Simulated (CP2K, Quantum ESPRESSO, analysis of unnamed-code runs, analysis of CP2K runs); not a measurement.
# CdS (F-43m):Cd_i (4-fold void), a ladder of methods on one cell (CP2K), part 2 of 2

We place the charge-transition levels of Cd_i (4-fold void) in CdS (F-43m) with atom-centred orbitals, then repeat the energies at other levels of method to see what holds. Model: a cell of 64 host atoms with 1 Cd put in.

CP2K 2026.2; CP2K Gaussian and plane waves DFT, PBEsol, SR-DZVP basis, GTH potentials; charged supercells in a uniform background, point-charge correction with alignment at far sites; energies and band edges count from a defect-free reference that was run again at each level.

So far. Step 2 (Band edges): The gap at this level is 0.88 eV.

### Step 3. Relaxing each charge state (continued)

Level of this step: CP2K Gaussian and plane waves DFT, PBEsol, SR-DZVP basis, GTH potentials; relaxation of all atoms of a defect supercell at fixed charge in a uniform background (CP2K).

The states that were run, at the zone centre alone, on 1 thread of Arm Neoverse V2, shared host:

```tsv
charge	moment (μB)	outcome	structures computed	largest displacement of a host atom from its site (Å)	lowest empty less highest filled level (eV)
0	0	converged	6	0.33	1.37
+2	0	converged	6	0.36	0.71
+1	1	converged	6	0.35	0.04
−1	1	converged	6	0.26	0.13
```

Against the host's sites the lattice moves most at charge +2 (0.36 Å); the smallest move among the states is 0.26 Å.

### Step 4. Corrections and levels

A charged cell interacts with its images and the background. The point-charge term, screened by the static dielectric constant, takes that out, and the potential far from the defect is aligned with the host's. Chemical potentials: Cd (hcp) and S (S12 rings, Pnnm; not the stable S8 form), run alike.

By state, in eV; the first energy still holds the atoms taken out or put in:

```tsv
charge	moment (μB)	energy over the host, electrons at the valence top	point-charge term	potential shift at far sites	its spread	correction
−1	1	-1248.326	0.154	0.201	0.043	-0.046
0	0	-1250.426	0.000	-	-	0.000
+1	1	-1251.238	0.154	0.146	0.026	0.301
+2	0	-1252.054	0.618	0.098	0.022	0.814
```

Potentials at atomic sites for charge −1, some of the atoms; distances and the model charge refer to the site on which the defect was built:

```tsv
atom	distance from that site (Å)	potential less the host's (eV)	point-charge model (eV)
Cd43	2.796	-0.182	0.162
S64	2.984	0.159	0.137
Cd9	4.897	0.173	-0.006
Cd50	4.917	0.168	-0.006
S63	5.106	0.158	-0.022
Cd10	6.448	0.160	-0.053
Cd25	6.458	0.159	-0.053
S38	6.572	0.113	-0.038
S24	6.580	0.106	-0.039
Cd2	7.634	0.213	-0.075
S14	8.826	0.145	-0.076
```

Over the charge states the far sites scatter by a standard deviation of up to 0.04 eV about the model once its mean shift is taken off, which is the uncertainty of the alignment.

Limit set by the element alone; other compounds of these elements are not counted. Chemical potentials from the elements' reference states: Cd 0.00 eV, S -1.21 eV. Formation energy by charge state (Cd-rich; gap 0.88 eV):

```tsv
charge	at valence top (eV)	at conduction bottom (eV)	correction included (eV)
+2	0.10	1.86	0.81
+1	0.40	1.28	0.30
0	0.91	0.91	0.00
−1	2.97	2.08	-0.05
```

```
Fermi level (eV)  lowest formation energy (eV)
            0.00                          0.10
            0.08                          0.26
            0.16                          0.42
            0.24                          0.58
            0.32                          0.72
            0.40                          0.80
            0.48                          0.88
            0.56                          0.91
            0.64                          0.91
            0.72                          0.91
            0.80                          0.91
            0.88                          0.91
```

Limit set by the element alone; other compounds of these elements are not counted. Chemical potentials from the elements' reference states: S 0.00 eV, Cd -1.21 eV. Formation energy by charge state (S-rich; gap 0.88 eV):

```tsv
charge	at valence top (eV)	at conduction bottom (eV)	correction included (eV)
+2	1.31	3.07	0.81
+1	1.61	2.50	0.30
0	2.13	2.13	0.00
−1	4.18	3.30	-0.05
```

Fermi level (eV), lowest formation energy (eV) and a bar from the least value:
```
     0.00       1.31 
     0.08       1.47 ######
     0.16       1.63 ############
     0.24       1.79 ##################
     0.32       1.93 #######################
     0.40       2.01 ##########################
     0.48       2.10 #############################
     0.56       2.13 ##############################
     0.64       2.13 ##############################
     0.72       2.13 ##############################
     0.80       2.13 ##############################
     0.88       2.13 ##############################
```

So at this level: (+2/+1) at 0.30 eV (0.82 without the correction), (+1/0) at 0.51 eV (0.81 without the correction) and (0/−1) at 2.05 eV (2.10 without the correction), in a gap of 0.88 eV. (0/−1) lies outside the gap, so the charge beyond is not the lowest at any Fermi level in the gap, within the error of the correction. Before or after the correction (+2/+1) and (+1/0) lie near a band edge or past it: the carrier may then sit in a band, where the correction doesn't apply, so these need not be levels of a bound state. At charge +1, 19 % of the majority spin lies within 4 Å of the centre, against 15 % for an even spread, which points to a carrier spread as in a band; the levels next to it are then no levels of a bound state. At the zone centre alone a defect band is sampled at one point, which in cells of this size can move these levels by tenths of an eV or more.

### Step 5. CP2K, HSE06, UZH-DZVP, ADMM, Γ

PBEsol makes the gap too small and spreads bound carriers. HSE06 mixes in exact exchange, which the auxiliary density matrix method (ADMM) makes affordable here, with the basis and potentials made for hybrids (UZH-DZVP); a short PBE run supplies the starting orbitals and screens the integrals. The structures are kept, so only the electrons respond.

File defect.inp:

```
&GLOBAL
  PROJECT defect
  RUN_TYPE ENERGY
  PRINT_LEVEL LOW
&END GLOBAL
&FORCE_EVAL
  METHOD QS
  &DFT
    BASIS_SET_FILE_NAME BASIS_MOLOPT_UZH
    BASIS_SET_FILE_NAME BASIS_ADMM_UZH
    POTENTIAL_FILE_NAME POTENTIAL_UZH
    UKS T
    MULTIPLICITY 2
    CHARGE 1
    &AUXILIARY_DENSITY_MATRIX_METHOD
      ADMM_TYPE ADMM2
      EXCH_CORRECTION_FUNC PBEX
    &END AUXILIARY_DENSITY_MATRIX_METHOD
    WFN_RESTART_FILE_NAME start-RESTART.wfn
    &MGRID
      CUTOFF 500
      REL_CUTOFF 45
      NGRIDS 5
    &END MGRID
    &QS
      METHOD GPW
      MIN_PAIR_LIST_RADIUS -1
      EPS_DEFAULT 1.0E-10
    &END QS
    &SCF
      SCF_GUESS RESTART
      EPS_SCF 1.0E-6
      MAX_SCF 16
      &OT ON
        MINIMIZER DIIS
        PRECONDITIONER FULL_SINGLE_INVERSE
        ENERGY_GAP 0.001
      &END OT
      &OUTER_SCF ON
        EPS_SCF 1.0E-6
        MAX_SCF 12
      &END OUTER_SCF
    &END SCF
    &XC
      &XC_FUNCTIONAL
        &HYB_GGA_XC_HSE06
        &END HYB_GGA_XC_HSE06
      &END XC_FUNCTIONAL
      &HF
        FRACTION 0.25
        &SCREENING
          EPS_SCHWARZ 1.0E-6
          SCREEN_ON_INITIAL_P T
        &END SCREENING
        &MEMORY
          MAX_MEMORY 1265
        &END MEMORY
        &INTERACTION_POTENTIAL
          POTENTIAL_TYPE SHORTRANGE
          OMEGA 0.11
        &END INTERACTION_POTENTIAL
      &END HF
    &END XC
    &PRINT
      &MULLIKEN ON
        &EACH
          QS_SCF 0
          GEO_OPT 0
          CELL_OPT 0
          MD 0
        &END EACH
        ADD_LAST NUMERIC
      &END MULLIKEN
      &MO_CUBES ON
        NHOMO 8
        NLUMO 5
        WRITE_CUBE F
        &EACH
          QS_SCF 0
          GEO_OPT 0
          CELL_OPT 0
          MD 0
        &END EACH
        ADD_LAST NUMERIC
      &END MO_CUBES
      &E_DENSITY_CUBE ON
        STRIDE 2 2 2
        &EACH
          QS_SCF 0
          GEO_OPT 0
          CELL_OPT 0
          MD 0
        &END EACH
        ADD_LAST NUMERIC
      &END E_DENSITY_CUBE
      &V_HARTREE_CUBE ON
        STRIDE 2 2 2
        &EACH
          QS_SCF 0
          GEO_OPT 0
          CELL_OPT 0
          MD 0
        &END EACH
        ADD_LAST NUMERIC
      &END V_HARTREE_CUBE
    &END PRINT
  &END DFT
  &SUBSYS
    &CELL
      A 11.7718140000 0.0000000000 0.0000000000
      B 0.0000000000 11.7718140000 0.0000000000
      C 0.0000000000 0.0000000000 11.7718140000
      PERIODIC XYZ
    &END CELL
    &COORD
      Cd  0.0531170000 -0.0339260000 0.0436320000
      Cd  0.0078210000 2.9429130000 2.9431100000
[... 29 atom lines left out ...]
      S   4.4911030000 10.2984460000 7.3544540000
[... 12 atom lines left out ...]
      S   7.3594500000 1.3843660000 7.3600590000
[... 8 atom lines left out ...]
      S   7.3555470000 10.2997960000 4.4771750000
[... 6 atom lines left out ...]
      S   7.3481360000 7.4347720000 7.3603530000
[... 2 atom lines left out ...]
      S   10.2248430000 10.2884900000 7.3558110000
      Cd  7.3491760000 10.3021690000 7.3549660000
    &END COORD
    &KIND Cd
      BASIS_SET DZVP-MOLOPT-PBE0-GTH-q12
      POTENTIAL GTH-PBE0-q12
      BASIS_SET AUX_FIT admm-dz-q12
    &END KIND
    &KIND S
      BASIS_SET DZVP-MOLOPT-PBE0-GTH-q6
      POTENTIAL GTH-PBE0-q6
      BASIS_SET AUX_FIT admm-dz-q6
    &END KIND
    &PRINT
      &ATOMIC_COORDINATES ON
      &END ATOMIC_COORDINATES
      &CELL ON
      &END CELL
    &END PRINT
  &END SUBSYS
  &PRINT
    &FORCES ON
    &END FORCES
  &END PRINT
&END FORCE_EVAL
```

File start.inp:

```
&GLOBAL
  PROJECT start
  RUN_TYPE ENERGY
  PRINT_LEVEL LOW
&END GLOBAL
&FORCE_EVAL
  METHOD QS
  &DFT
    BASIS_SET_FILE_NAME BASIS_MOLOPT_UZH
    BASIS_SET_FILE_NAME BASIS_ADMM_UZH
    POTENTIAL_FILE_NAME POTENTIAL_UZH
    UKS T
    MULTIPLICITY 2
    CHARGE 1
    &MGRID
      CUTOFF 500
      REL_CUTOFF 45
      NGRIDS 5
    &END MGRID
    &QS
      METHOD GPW
      EPS_DEFAULT 1.0E-10
    &END QS
    &SCF
      SCF_GUESS ATOMIC
      EPS_SCF 1.0E-4
      MAX_SCF 16
      &OT ON
        MINIMIZER DIIS
        PRECONDITIONER FULL_ALL
        ENERGY_GAP 0.001
      &END OT
      &OUTER_SCF ON
        EPS_SCF 1.0E-4
        MAX_SCF 12
      &END OUTER_SCF
    &END SCF
    &XC
      &XC_FUNCTIONAL PBE
      &END XC_FUNCTIONAL
    &END XC
    &PRINT
      &MULLIKEN ON
        &EACH
          QS_SCF 0
          GEO_OPT 0
          CELL_OPT 0
          MD 0
        &END EACH
        ADD_LAST NUMERIC
      &END MULLIKEN
      &MO_CUBES ON
        NHOMO 8
        NLUMO 5
        WRITE_CUBE F
        &EACH
          QS_SCF 0
          GEO_OPT 0
          CELL_OPT 0
          MD 0
        &END EACH
        ADD_LAST NUMERIC
      &END MO_CUBES
    &END PRINT
  &END DFT
  &SUBSYS
    &CELL
      A 11.7718140000 0.0000000000 0.0000000000
      B 0.0000000000 11.7718140000 0.0000000000
      C 0.0000000000 0.0000000000 11.7718140000
      PERIODIC XYZ
    &END CELL
    &COORD
      Cd  0.0531170000 -0.0339260000 0.0436320000
      Cd  0.0078210000 2.9429130000 2.9431100000
[... 29 atom lines left out ...]
      S   4.4911030000 10.2984460000 7.3544540000
[... 12 atom lines left out ...]
      S   7.3594500000 1.3843660000 7.3600590000
[... 8 atom lines left out ...]
      S   7.3555470000 10.2997960000 4.4771750000
[... 6 atom lines left out ...]
      S   7.3481360000 7.4347720000 7.3603530000
[... 2 atom lines left out ...]
      S   10.2248430000 10.2884900000 7.3558110000
      Cd  7.3491760000 10.3021690000 7.3549660000
    &END COORD
    &KIND Cd
      BASIS_SET DZVP-MOLOPT-PBE0-GTH-q12
      POTENTIAL GTH-PBE0-q12
    &END KIND
    &KIND S
      BASIS_SET DZVP-MOLOPT-PBE0-GTH-q6
      POTENTIAL GTH-PBE0-q6
    &END KIND
    &PRINT
      &ATOMIC_COORDINATES ON
      &END ATOMIC_COORDINATES
      &CELL ON
      &END CELL
    &END PRINT
  &END SUBSYS
  &PRINT
    &FORCES ON
    &END FORCES
  &END PRINT
&END FORCE_EVAL
```

Command:

```
$ OMP_NUM_THREADS=1 cp2k.psmp -i start.inp -o start.out
$ OMP_NUM_THREADS=1 cp2k.psmp -i defect.inp -o defect.out
```

Numbers of over 12 decimals in the logs are rounded to 6 here.

The log of the run:

```text
CP2K| version string:                                       CP2K version 2026.2
 CP2K| Input file name                                                defect.inp

[...]
GLOBAL| Basis set file name                                    BASIS_MOLOPT_UZH
 GLOBAL| Potential file name                                       POTENTIAL_UZH
[...]
GLOBAL| Project name                                                     defect
 GLOBAL| Run type                                                         ENERGY
[...]
GLOBAL| Total number of message passing processes                             1
 GLOBAL| Number of threads for this process                                    1
[...]
CELL| Volume [angstrom^3]:                                          1631.286245
 CELL| Vector a [angstrom]:      11.772     0.000     0.000   |a| =    11.771814
 CELL| Vector b [angstrom]:       0.000    11.772     0.000   |b| =    11.771814
 CELL| Vector c [angstrom]:       0.000     0.000    11.772   |c| =    11.771814
 CELL| Angle (b,c), alpha [degree]:                                    90.000000
 CELL| Angle (a,c), beta  [degree]:                                    90.000000
 CELL| Angle (a,b), gamma [degree]:                                    90.000000
 CELL| Numerically orthorhombic:                                             YES
 CELL| Periodicity                                                           XYZ

[...]
TOTAL NUMBERS AND MAXIMUM NUMBERS

  Total number of            - Atomic kinds:                                   2
                             - Atoms:                                         65
                             - Shell sets:                                    65
[...]
#  Atom  Element  Kind  Atomic population (alpha,beta) Net charge  Spin moment
       1     Cd       1         5.719900     5.692540     0.587560     0.027361
       2     Cd       1         5.708675     5.683252     0.608072     0.025423
       3     Cd       1         5.719937     5.692557     0.587506     0.027379
[...]
64     S        2         3.300851     3.299576    -0.600427     0.001276
      65     Cd       1         5.798796     5.658384     0.542820     0.140413
 # Total charge and spin      294.000000   293.000000     1.000000     1.000000

 !-----------------------------------------------------------------------------!

  Eigenvalues of the occupied subspace spin            1
 ---------------------------------------------
      -0.40869146     -0.39890131     -0.39880158     -0.39876046
      -0.39836823     -0.39651198     -0.39645138     -0.39426196
      -0.39424823     -0.39419306     -0.39275872     -0.39044110
[...]
0.08638747      0.14552214
 Fermi Energy [eV] :    3.959859

  Eigenvalues of the occupied subspace spin            2
 ---------------------------------------------
[...]
0.08662208
 Fermi Energy [eV] :    2.357107

  Using OT eigensolver for additional unoccupied orbitals spin            1
  Lowest Eigenvalues of the unoccupied subspace spin            1
 -----------------------------------------------------
 OT| Eigensolver reached convergence in 61 iterations
       0.20080892      0.22697334      0.22716904      0.22722496
       0.22851173

  Using OT eigensolver for additional unoccupied orbitals spin            2
  Lowest Eigenvalues of the unoccupied subspace spin            2
 -----------------------------------------------------
 OT| Eigensolver reached convergence in 75 iterations
       0.15337104      0.20563631      0.22906964      0.22924449
       0.22929631

 HOMO - LUMO gap [eV] :    1.504430
 HOMO - LUMO gap [eV] :    1.816332

 ENERGY| Total FORCE_EVAL ( QS ) energy [hartree]          -1871.805679
[key lines of the parts left out:]
Total energy:                                             -1871.805679
```

By state, in eV; the first energy still holds the atoms taken out or put in:

```tsv
charge	moment (μB)	energy over the host, electrons at the valence top	point-charge term	potential shift at far sites	its spread	correction
−1	1	-1267.411	0.154	0.198	0.044	-0.043
0	0	-1270.421	0.000	-	-	0.000
+1	1	-1272.237	0.154	0.154	0.030	0.308
+2	0	-1274.099	0.618	0.116	0.026	0.850
```

Against the first level the gap goes from 0.88 to 2.03 eV, and the level that moves most, (+2/+1), from 0.30 to 1.32 eV; counted from the conduction bottom it moves by 0.13 eV, so it follows the conduction band more closely, by this count alone (no common zero is set between the two levels of method). At charge +1, 23 % of the majority spin lies within 4 Å of the centre, against 15 % for an even spread, which points to a carrier spread as in a band; the levels next to it are then no levels of a bound state.

### Step 6. Side by side

Gap and levels in eV, each above its own valence top:

```tsv
level of method	gap	(+2/+1)	(+1/0)	(0/−1)	runs
CP2K, PBEsol, SR-DZVP, Γ	0.88	0.30	0.51	2.05	relaxations
CP2K, HSE06, UZH-DZVP, ADMM, Γ	2.03	1.32	1.51	2.97	single points
```

Values below zero or above the gap of their row lie outside the gap.

### Step 7. Summary of results

| Item | Value |
| --- | --- |
| gap of the host (CP2K, PBEsol) | 0.88 eV |
| gap with HSE06 | 2.03 eV |
| level (plus 2/plus 1), CP2K, PBEsol, SR-DZVP, Γ | 0.30 eV above the valence top, near a band edge before or after the correction |
| level (plus 1/0), CP2K, PBEsol, SR-DZVP, Γ | 0.51 eV above the valence top, near a band edge before or after the correction |
| level (plus 2/plus 1), CP2K, HSE06, UZH-DZVP, ADMM, Γ | 1.32 eV above the valence top, near a band edge before or after the correction |
| level (plus 1/0), CP2K, HSE06, UZH-DZVP, ADMM, Γ | 1.51 eV above the valence top, next to a charge whose carrier is spread as in a band |

What this shows: At the level trusted most (CP2K, HSE06, UZH-DZVP, ADMM, Γ) the charge changes at 1.32 eV (+2/+1) and 1.51 eV (+1/0) above the valence top, in a gap of 2.03 eV. Without the point-charge correction (+2/+1) would lie near a band edge or past it, so the depth rests on a correction that holds for a bound carrier alone. At charge +1, 23 % of the majority spin on the atoms lies within 4 Å of the centre, against 15 % for an even spread over the atoms of the kind that holds most of it, so that carrier is spread as in a band, and the levels next to it are no levels of a bound state. HSE06, with its own basis and potentials, opens the gap by 1.15 eV, and the levels move by 0.91 to 1.02 eV against the valence top; a relaxation under the hybrid, not done here, would move them further. (0/−1) reaches a band edge before or after the correction; the carrier may then sit in a band, where the point-charge correction doesn't apply and the value depends on how these k-points fill the band, which is not corrected here. CP2K warns that the screened exchange reaches further than half the cell and that total energies may suffer; neither this nor the small auxiliary basis was tested against a larger cell or plane waves, so the hybrid's gap and levels are rough. Only the charges −1, 0, +1 and +2 were placed; others may be stable too. Limits: sampling at the zone centre alone can move energies of charged and open-shell states by tenths of an eV or more in cells of this size; spin–orbit coupling, which can matter with heavy atoms, is left out.

[Logs are printed without paths, hosts, clocks, repeated set-up lines and the standing remarks that a program may print on its own settings, such as how far it seeks lower states.]

[Hosts, paths, dates, database ids (printed as entryN), source tags and the programs' standing remarks are cut or masked in the printed files.]

[For some hosts the program warned that the k-mesh of the response run may be too coarse for force constants and the static dielectric constant; such warnings are not shown here.]

[Charge tables in the logs are Mulliken or Hirshfeld populations, whose sizes and signs can differ; where basis functions stand at a vacancy, SIESTA counts their charge against the missing atom's valence.]

[In relaxation paths of CP2K, step 0 can be the structure after the first move, since the trajectory file begins there, and the last row can be the final structure solved once more.]

[This study's Quantum ESPRESSO runs used version 7.5.]
